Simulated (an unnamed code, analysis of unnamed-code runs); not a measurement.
# N-V-N (−1) in a 64-atom cell of C (Fd-3m), part 2 of 2

Aim: the structure, spin and electronic states of N-V-N in C (Fd-3m) with charge −1. The model is a cell of 64 host atoms with 1 site emptied and 2 N put on sites of the host.

unnamed code; plane-wave PAW DFT, r2SCAN; relaxation and single points of a defect supercell at fixed charge in a uniform background.

So far: Starting point; Geometry, r2SCAN.

**3. Single point**

Level of this step: plane-wave PAW DFT, r2SCAN; single point of a charged defect supercell on the structure relaxed with r2SCAN (unnamed code).

The relaxed structure is kept and the sampling changed to a 2×2×2 shifted mesh. This run also reports how far each state near the gap is spread, and the spin density at the nuclei.

The sampling is now a 2×2×2 shifted mesh.

Input file qm1_M1.point/input.yaml:

```yaml
crystal:
  checkpoint: "../qm1_M1.relax_smeared.run"
  host: checkpoint
total_charge: -1
basis:
  ecutwfc: 500
  xc_grid: 2
hamiltonian:
  xc: r2scan
kpoints:
  mp_grid: { grid: [2, 2, 2], shift: [0.5, 0.5, 0.5] }
magnetization:
  spin_polarized: true
  initial_magnetization: 1
  spin_locking: { lock_magnetization: hard }
scf:
  occupations: { method: fermi_dirac, width: 0.01 }
  max_iter: 80
output:
  forces: true
  eigenvalues: true
  charged_corrections:
    epsilon: 5.87
    static_epsilon: 5.87
    defect_position: [0.5, 0.5, 0.5]
  eigenstates: { localisation: true }
  populations: true
  efg: {}
  band_densities: [{ bands: [v1, v1] }, { bands: [c1, c1] }]
  write_density: true
  write_potential: true
  volumetric_format: npy
checkpoint:
  read: "../qm1_M1.relax_smeared.run"
  write: "../qm1_M1.point.run"
  compress: false
  write_wavefunctions: false
  write_every: 100000
```

Command:

```console
> dft run input.yaml --threads 4 --pin off --max-ram 8478MiB --backend cpu --events-out ev --progress --plain --runs-dir out
```

Numbers of over 12 decimals in the logs are rounded to 6 here.

Log:

```text
[...]
Warning: the atoms were moved onto the symmetric positions of the space group found under crystal.symmetry.tolerance 1.0e-5 (fractional; [...]
Warning: at least one further symmetry operation maps every atom of the structure, as the run holds it, onto an atom to within 2.25e-5 (fractional), and is not used: no operation is sought that the atoms, as the run holds them, miss by more than 2.00e-5, [...]
[...]
Warning: checkpoint.read: the run can stay near the saved state's solution: 46 site(s) moved relative to the saved geometry (max |Δs| = 4.506e-6 fractional); [...]
crystal.checkpoint: the structure is that of <dir>, a `relax` run, at its step 6: its result, under r2scan at a charge of -1 e; 63 atoms read, 0 with a starting moment; crystal.structure_sha256 for this input is
[...]
Crystal: 63 atoms, lattice volume = 361.023 Å³
Basis set: ecut = 500 eV, 9093 PW (Γ), exchange–correlation on 108×108×108 points (8 copies of the dense FFT grid, shifted against one another)
Bands: 191, of which v1, the nominal top of the filled ones, is band 128 counted from 1 (127 counted from 0)
Symmetry: 2 space group operations
[...]
k-points: 3 of 8 (time reversal used)
[...]
Starting moments: Σ|m| = 1 μB on 63 of 63 sites; this step starts from the density that it was given
[...]
SCF iter  10: F=-16094.009506 eV  HF=-16094.009506 eV  |F-HF|=1.24e-8  |Δ(HF+E_count)|=   5.69e-8  Δρ=1.16e-6 (↑1.16e-6 ↓1.14e-6)  dr2=1.38e-8  dr2_τ=1.73e-10  dr2_m=5.35e-10  M=1.000 μB ∫|m|=1.230 μB  ethr=3.18e-11  ⟨swp⟩=8.5  Hψ=6030  notcnv=0
SCF 1 converged in 10 iterations: F = -16094.009506 eV  dr2 = 1.38e-8
[...]
this state was not tested for a lower state beside it, because the mixer in use, unlike msr1, does not test its closes by its own steps (another_mixer; see scf.mixing.algorithm and scf.lower_state_search)
SCF converged after 10 iterations
Magnetization: 1.0000 μB (128.0000 up, 127.0000 down)
Absolute magnetization: 1.2303 μB (∫|ρ↑−ρ↓|, with the PAW one-centre terms)
[...]
Per-site moments (μB) at R_I (Å): [(-0.000301776, 0.637329), (-0.00138123, 0.634194), (-0.000677943, 0.633529), [... 60 left out ...]
Free energy (F): -16094.009506 eV
[...]
Internal energy: -16094.009506 eV  (E = F + TS)
E sigma→0 (E₀):  -16094.009506 eV
Fermi energy:    15.593590 (↑ 16.598534, ↓ 15.490858) eV
[...]
--- Forces (eV/Å), atoms counted from 1 ---
  atom   1  C      0.00321064    -0.00008620    -0.00008620
  atom   2  C      0.00338965     0.01352715     0.01352715
  [... 9 atoms left out ...]
  atom  12  C     -0.00228766    -0.04473481    -0.02713002
  [... 3 atoms left out ...]
  atom  16  N      0.26950189     0.29737943    -0.29798863
  [... 2 atoms left out ...]
  atom  19  C     -0.00228766    -0.02713002    -0.04473481
  [... 3 atoms left out ...]
  atom  23  N      0.26950189    -0.29798863     0.29737943
  [... 10 atoms left out ...]
  atom  34  C      0.02923377    -0.17904871    -0.17904871
  [... 3 atoms left out ...]
  atom  38  C     -0.24761256     0.45746633     0.45746633
  [... 5 atoms left out ...]
  atom  44  C      0.05477076    -0.05526122     0.06937522
  [... 6 atoms left out ...]
  atom  51  C      0.05477076     0.06937522    -0.05526122
  [... 5 atoms left out ...]
  atom  57  C      0.02937621     0.17957332     0.17957332
  [... 2 atoms left out ...]
  atom  60  C     -0.25018108    -0.46011062    -0.46011062
  [... 3 atoms left out ...]
  max |Σ_I F_I| component: 6.11e-3 eV/Å
--- PAW observables at the nuclei: V_zz in 10²¹ V/m², potentials from the cell's mean, atoms counted from 1 ---
  [... 22 lines on atoms farther from the defect left out ...]
  atom  12  C  V_zz =    +1.660122   η = 0.1024   by run symmetry: allowed
            electrostatic potential = -417.788008 V   contact ρ = 864.151779 e/Å³   contact ρ_s (e/Å³): all electrons +0.004521, valence +0.005903
  [... 6 lines on atoms farther from the defect left out ...]
  atom  16  N  V_zz =   -14.836349   η = 0.0031   by run symmetry: allowed
[...]
atom  19  C  V_zz =    +1.660122   η = 0.1024   by run symmetry: allowed
[...]
atom  23  N  V_zz =   -14.836349   η = 0.0031   by run symmetry: allowed
[...]
atom  34  C  V_zz =    -1.152928   η = 0.2239   by run symmetry: allowed
[...]
atom  38  C  V_zz =    -3.511151   η = 0.0754   by run symmetry: allowed
[...]
atom  44  C  V_zz =    -1.216039   η = 0.2363   by run symmetry: allowed
[...]
atom  51  C  V_zz =    -1.216039   η = 0.2363   by run symmetry: allowed
[...]
atom  57  C  V_zz =    -1.152624   η = 0.2241   by run symmetry: allowed
[...]
atom  60  C  V_zz =    -3.509687   η = 0.0753   by run symmetry: allowed
[...]
--- Charged-cell corrections in eV (Makov–Payne, q = -1.000 e, ε = 5.870) ---
[...]
E_corr1          = +0.488739  (monopole, q²α_M/2εL)
[...]
--- Band table (eV; the first three rows and the last of 6) ---
[...]
[... further k-points left out ...]
--- Löwdin populations: 63 sites ---
  site symbol       q [e]    m [muB]
     0      C      3.9979    -0.0007
     1      C      3.9972    -0.0024
  [... 9 atoms left out ...]
    11      C      3.8898     0.0007
  [... 3 atoms left out ...]
    15      N      5.2154     0.0018
  [... 2 atoms left out ...]
    18      C      3.8898     0.0007
  [... 3 atoms left out ...]
    22      N      5.2154     0.0018
  [... 10 atoms left out ...]
    33      C      3.9825    -0.0174
  [... 3 atoms left out ...]
    37      C      4.1924     0.4344
  [... 5 atoms left out ...]
    43      C      3.9779    -0.0219
  [... 6 atoms left out ...]
    50      C      3.9779    -0.0219
  [... 5 atoms left out ...]
    56      C      3.9825    -0.0174
  [... 2 atoms left out ...]
    59      C      4.1923     0.4346
  [... 3 atoms left out ...]
  spilling = 0.004308 (of n_electrons = 255.000000)
--- Band densities, each state counted as filled ---
  window                                       electrons  max residual (eV)  cut levels
  bands: [v1, v1]                    1.000000 + 1.000000             2.2e-4           0
  bands: [c1, c1]                    1.000000 + 1.000000             1.9e-4           0
```

Elapsed: 89 s, on 4 threads of Arm Neoverse V2, shared host; peak memory 2.1 GiB.

The column dr2 measures how far the density is from self-consistency, as an energy; F and HF (Harris–Foulkes) agree once it is small.

Under r2SCAN at a 2×2×2 shifted mesh the largest force component on this structure is 0.46 eV/Å, so it isn't at rest in these settings.

From eigenstates.tsv, first k-point; energies on the run's zero. The participation number counts the atoms that a state is spread over, of 63; bands count from 0.

| spin | band | energy (eV) | occupation | participation | largest share on | share |
| --- | --- | --- | --- | --- | --- | --- |
| down | 121 | 10.963 | 1.00 | 53.1 | C44 | 0.03 |
| down | 122 | 11.377 | 1.00 | 14.1 | N16 | 0.17 |
| down | 123 | 11.801 | 1.00 | 44.3 | N16 | 0.06 |
| down | 124 | 12.061 | 1.00 | 56.5 | C38 | 0.03 |
| down | 125 | 13.151 | 1.00 | 9.5 | N16 | 0.22 |
| down | 126 | 14.858 | 1.00 | 6.9 | C60 | 0.32 |
| down | 127 | 16.123 | 0.00 | 5.9 | C38 | 0.34 |
| down | 128 | 18.176 | 0.00 | 57.8 | C43 | 0.03 |
| down | 129 | 18.183 | 0.00 | 47.8 | C27 | 0.03 |
| down | 130 | 18.359 | 0.00 | 53.7 | C1 | 0.04 |
| down | 131 | 18.551 | 0.00 | 59.3 | C26 | 0.02 |
| up | 122 | 11.274 | 1.00 | 15.9 | N16 | 0.16 |
| up | 123 | 11.782 | 1.00 | 44.6 | N16 | 0.06 |
| up | 124 | 11.974 | 1.00 | 52.7 | C38 | 0.04 |
| up | 125 | 13.143 | 1.00 | 9.5 | N16 | 0.22 |
| up | 126 | 13.928 | 1.00 | 6.7 | C60 | 0.35 |
| up | 127 | 14.748 | 1.00 | 5.2 | C38 | 0.39 |
| up | 128 | 18.167 | 0.00 | 57.9 | C43 | 0.03 |
| up | 129 | 18.169 | 0.00 | 48.1 | C27 | 0.03 |
| up | 130 | 18.340 | 0.00 | 54.0 | C1 | 0.03 |
| up | 131 | 18.539 | 0.00 | 59.4 | C26 | 0.02 |
| up | 132 | 18.544 | 0.00 | 58.7 | C29 | 0.03 |

Under r2SCAN at the first k-point of a 2×2×2 shifted mesh, the highest filled state is spin down, spread over 7 of 63 atoms, and the lowest empty one, 1.27 eV above it, is spin down, spread over 6 of 63 atoms.

Löwdin populations of the atoms near the centre, and their excess over far atoms of the same element, which can also hold differences between inequivalent host sites (the log counts sites from 0):

| atom | distance from the centre (Å) | electrons | excess |
| --- | --- | --- | --- |
| C38 | 1.65 | 4.192 | 0.193 |
| C60 | 1.66 | 4.192 | 0.192 |
| N16 | 1.69 | 5.215 | - |
| N23 | 1.69 | 5.215 | - |
| C34 | 2.47 | 3.982 | -0.017 |
| C57 | 2.48 | 3.982 | -0.017 |
| C12 | 2.50 | 3.890 | -0.110 |
| C44 | 2.50 | 3.978 | -0.022 |

The largest moments in the atoms' spheres: C60 0.20, C38 0.20, C61 0.02, C37 0.02, C63 0.01, C62 0.01 μB.

Isotropic hyperfine couplings from the contact spin densities (Fermi contact term with core polarisation, no dipolar part), the largest:

| atom | isotope | distance from the centre (Å) | contact spin density (e/Å³) | A (MHz) |
| --- | --- | --- | --- | --- |
| C38 | 13C | 1.65 | 1.21 | 202.0 |
| C60 | 13C | 1.66 | 1.21 | 201.9 |
| C37 | 13C | 3.87 | 0.184 | 30.7 |
| C61 | 13C | 3.89 | 0.184 | 30.7 |
| C39 | 13C | 3.89 | 0.132 | 22.0 |
| C40 | 13C | 3.89 | 0.132 | 22.0 |
| C62 | 13C | 3.90 | 0.132 | 22.0 |
| C63 | 13C | 3.90 | 0.132 | 22.0 |
| C58 | 13C | 2.51 | -0.0983 | -16.4 |
| C59 | 13C | 2.51 | -0.0983 | -16.4 |

Spin density in the ac plane at fractional y = 0.500, through the centre, with atoms of C within 0.45 Å of it.

Ten even steps from '_' (-1.74 × 1e-2 e/Å³) to '@' (5.00 × 1e-2 e/Å³), each cell a mean:
```
--::::::::::::::::::::::::::::::::::::--
::::::::::::::::::::::::::::::::----::::
::::::::::::::::::::::::::::::::----::::
::::::::::::::::::::::::::::::::----::::
::::::::::::::::::::::::::......::::::::
::::::::::::::::::----==--..__..::::::::
::::::::::::::::::--++##%%++....::::::::
::::::::::::::::::--++%%@@**--::::::::::
::::::::::::::::::::--==++==::::::::::::
::::::::::::::::::::..........::::::::::
::::::::::::::::::::::----::::::::::::::
::::::::::::::::::--==##%%**--::::::::::
::::::::::::::::::--++%%@@**::..::::::::
::::::::::::::::::--==++++--__..::::::::
::::::::::::::::::::----::..__..::::::::
::::::::::::::::::::::::::::::..::--::::
::::::::::::::::::::::::::::::::------::
::::::::::::::::::::::::::::::::----::::
::::::::::::::::::::::::::::::::::::::::
--::::::::::::::::::::::::::::::::::::--
```
Columns run along a (7.1 Å), rows up along c (7.1 Å). Atoms in or near the plane, at fractional coordinates: C at (0.00, 0.00), C at (0.25, 0.25), C at (0.00, 0.50), C at (0.25, 0.75), C at (0.50, 0.00), C at (0.75, 0.25), C at (0.75, 0.75).

Electrostatic potential energy in the ac plane at fractional y = 0.500, through the centre, with atoms of C within 0.45 Å of it. With pseudopotentials it is smooth inside the atoms' cores, unlike the true potential.

Ten even steps from '0' (-58 eV) to '9' (19 eV), each cell a mean:
```
14899998721489999872
67889998876788999887
88888888888888888888
99874368899987436899
99861037999986103899
99872148999997214899
99887679999998767889
88888899999999988888
36889999999999999874
03799999999999999861
14899999999999999872
67889999999999999887
88888789999999888888
99874368999997436899
99861037999996103899
99872148999987214899
99887678899988767889
88888888888888888888
36899998743689999874
03799998610389999861
```
Columns run along a (7.1 Å; values clipped at the 3rd and 97th percentile), rows up along c (7.1 Å). Atoms in or near the plane, at fractional coordinates: C at (0.00, 0.00), C at (0.25, 0.25), C at (0.00, 0.50), C at (0.25, 0.75), C at (0.50, 0.00), C at (0.75, 0.25), C at (0.75, 0.75).

Valence density in the ac plane at fractional y = 0.500, through the centre, with atoms of C within 0.45 Å of it. It is the smooth field of the valence electrons, not physical close to the nuclei.

Ten even steps from '_' (0.1 e/Å³) to '@' (1.8 e/Å³), each cell a mean:
```
@@##==..______::++@@@@##--..______::++@@
++++--::......::==++++++--::......::--++
::::::----==----::::::::::----------::::
__..::==##%%**--..____..::==##%%**--..__
____::++@@@@%%--..______::++@@@@%%==..__
____::++@@@@**--..______::++@@@@##--..__
....::==++++==::..______::--++**++--::..
==----::::........______..::::::::::----
%%**--..________________....______::==##
@@%%==..__________________________::++@@
@@##==..__________________________::++@@
++++--::........________..........::--++
::::::--==--::::..______::--====--::::::
__..::++%%##++::..______::==##%%**--..__
____::++@@@@##--..______::++@@@@%%==..__
____::++%%@@%%==..______::++%%@@##--..__
....::--++++++--::......::--++++==--::..
==--::::::::::::--====----::::::::::----
%%**--..____..::++##%%**--..____..::++##
@@%%==..______::++@@@@%%==..______::++@@
```
Columns run along a (7.1 Å), rows up along c (7.1 Å). Atoms in or near the plane, at fractional coordinates: C at (0.00, 0.00), C at (0.25, 0.25), C at (0.00, 0.50), C at (0.25, 0.75), C at (0.50, 0.00), C at (0.75, 0.25), C at (0.75, 0.75).

From the caveats of place-levels on the r2SCAN run of this state at a 2×2×2 shifted mesh, each cut to its opening words:

- charge −1 (1 μB): it parts from the run at its places by a charge that spreads by about 1.4 Å along one vector (1.2 Å or more is wide), by its potential at epsilon 5.87, taken [...]
- charge −1 (1 μB): its alignment with the host at atomic sites is doubtful: the mean over the far sites moves by +0.0606 eV from their farther parts to their nearer, more than [...]
- charge −1 (1 μB): flagged: stability check not made

**4. Summary of results**

```json
{"charge": "−1", "total moment": "1.00 μB, locked in the input", "energy gained in the first finished relaxation of this state as set up": "4.70 eV, from the randomly displaced start", "largest displacement from the ideal sites": "0.15 Å", "atoms nearest to the centre": "C 1.65, C 1.66, N 1.69, N 1.69, C 2.47, C 2.48, C 2.50, C 2.50, C 2.50, C 2.51, C 2.51, C 2.51, C 2.51, C 2.51 Å", "correction by place-levels, image charge and alignment (r2SCAN)": "0.76 eV", "highest filled state at the first k-point": "spin down, spread over 7 of 63 atoms", "lowest empty state at the first k-point": "1.27 eV above it, spin down, spread over 6 of 63 atoms"}
```

**Reading.** At charge −1 the cell relaxes by 4.70 eV from its start (a figure that depends in part on that start) in its first finished relaxation; after the last one (r2SCAN) atoms stand up to 0.15 Å from the ideal sites; at the first k-point the highest filled state is spread over 7 of 63 atoms and the lowest empty one lies 1.27 eV above it. place-levels (r2SCAN) holds charge −1 at 1 μB, and puts (0/−1) at 2.27 eV above the valence top, with a gap of 4.36 eV. The energy fell by 4.697 eV from the randomly displaced start; against the sites as typed, N23 ends farthest off, by 0.15 Å, once the mean shift is taken out. Against a neutral run at the same places, place-levels reads the difference in charge as wide (1.45 Å where it is widest against the cell, wide from 1.23 Å); the carrier so read can be that of either run. Keep in mind: the images are only 7.1 Å apart; r2SCAN makes the gap too small and tends to spread out bound carriers; force components of up to 0.46 eV/Å remain in a run at the final settings.

[Logs are printed without paths, hosts, clocks, repeated set-up lines and the standing remarks that a program may print on its own settings, such as how far it seeks lower states.]

[Hosts, paths, dates, database ids (printed as entryN), source tags and the programs' standing remarks are cut or masked in the printed files.]

[A defect's name tells the site on which it was built; relaxed atoms can leave that site.]

[For some hosts the program warned that the k-mesh of the response run may be too coarse for force constants and the static dielectric constant; such warnings are not shown here.]
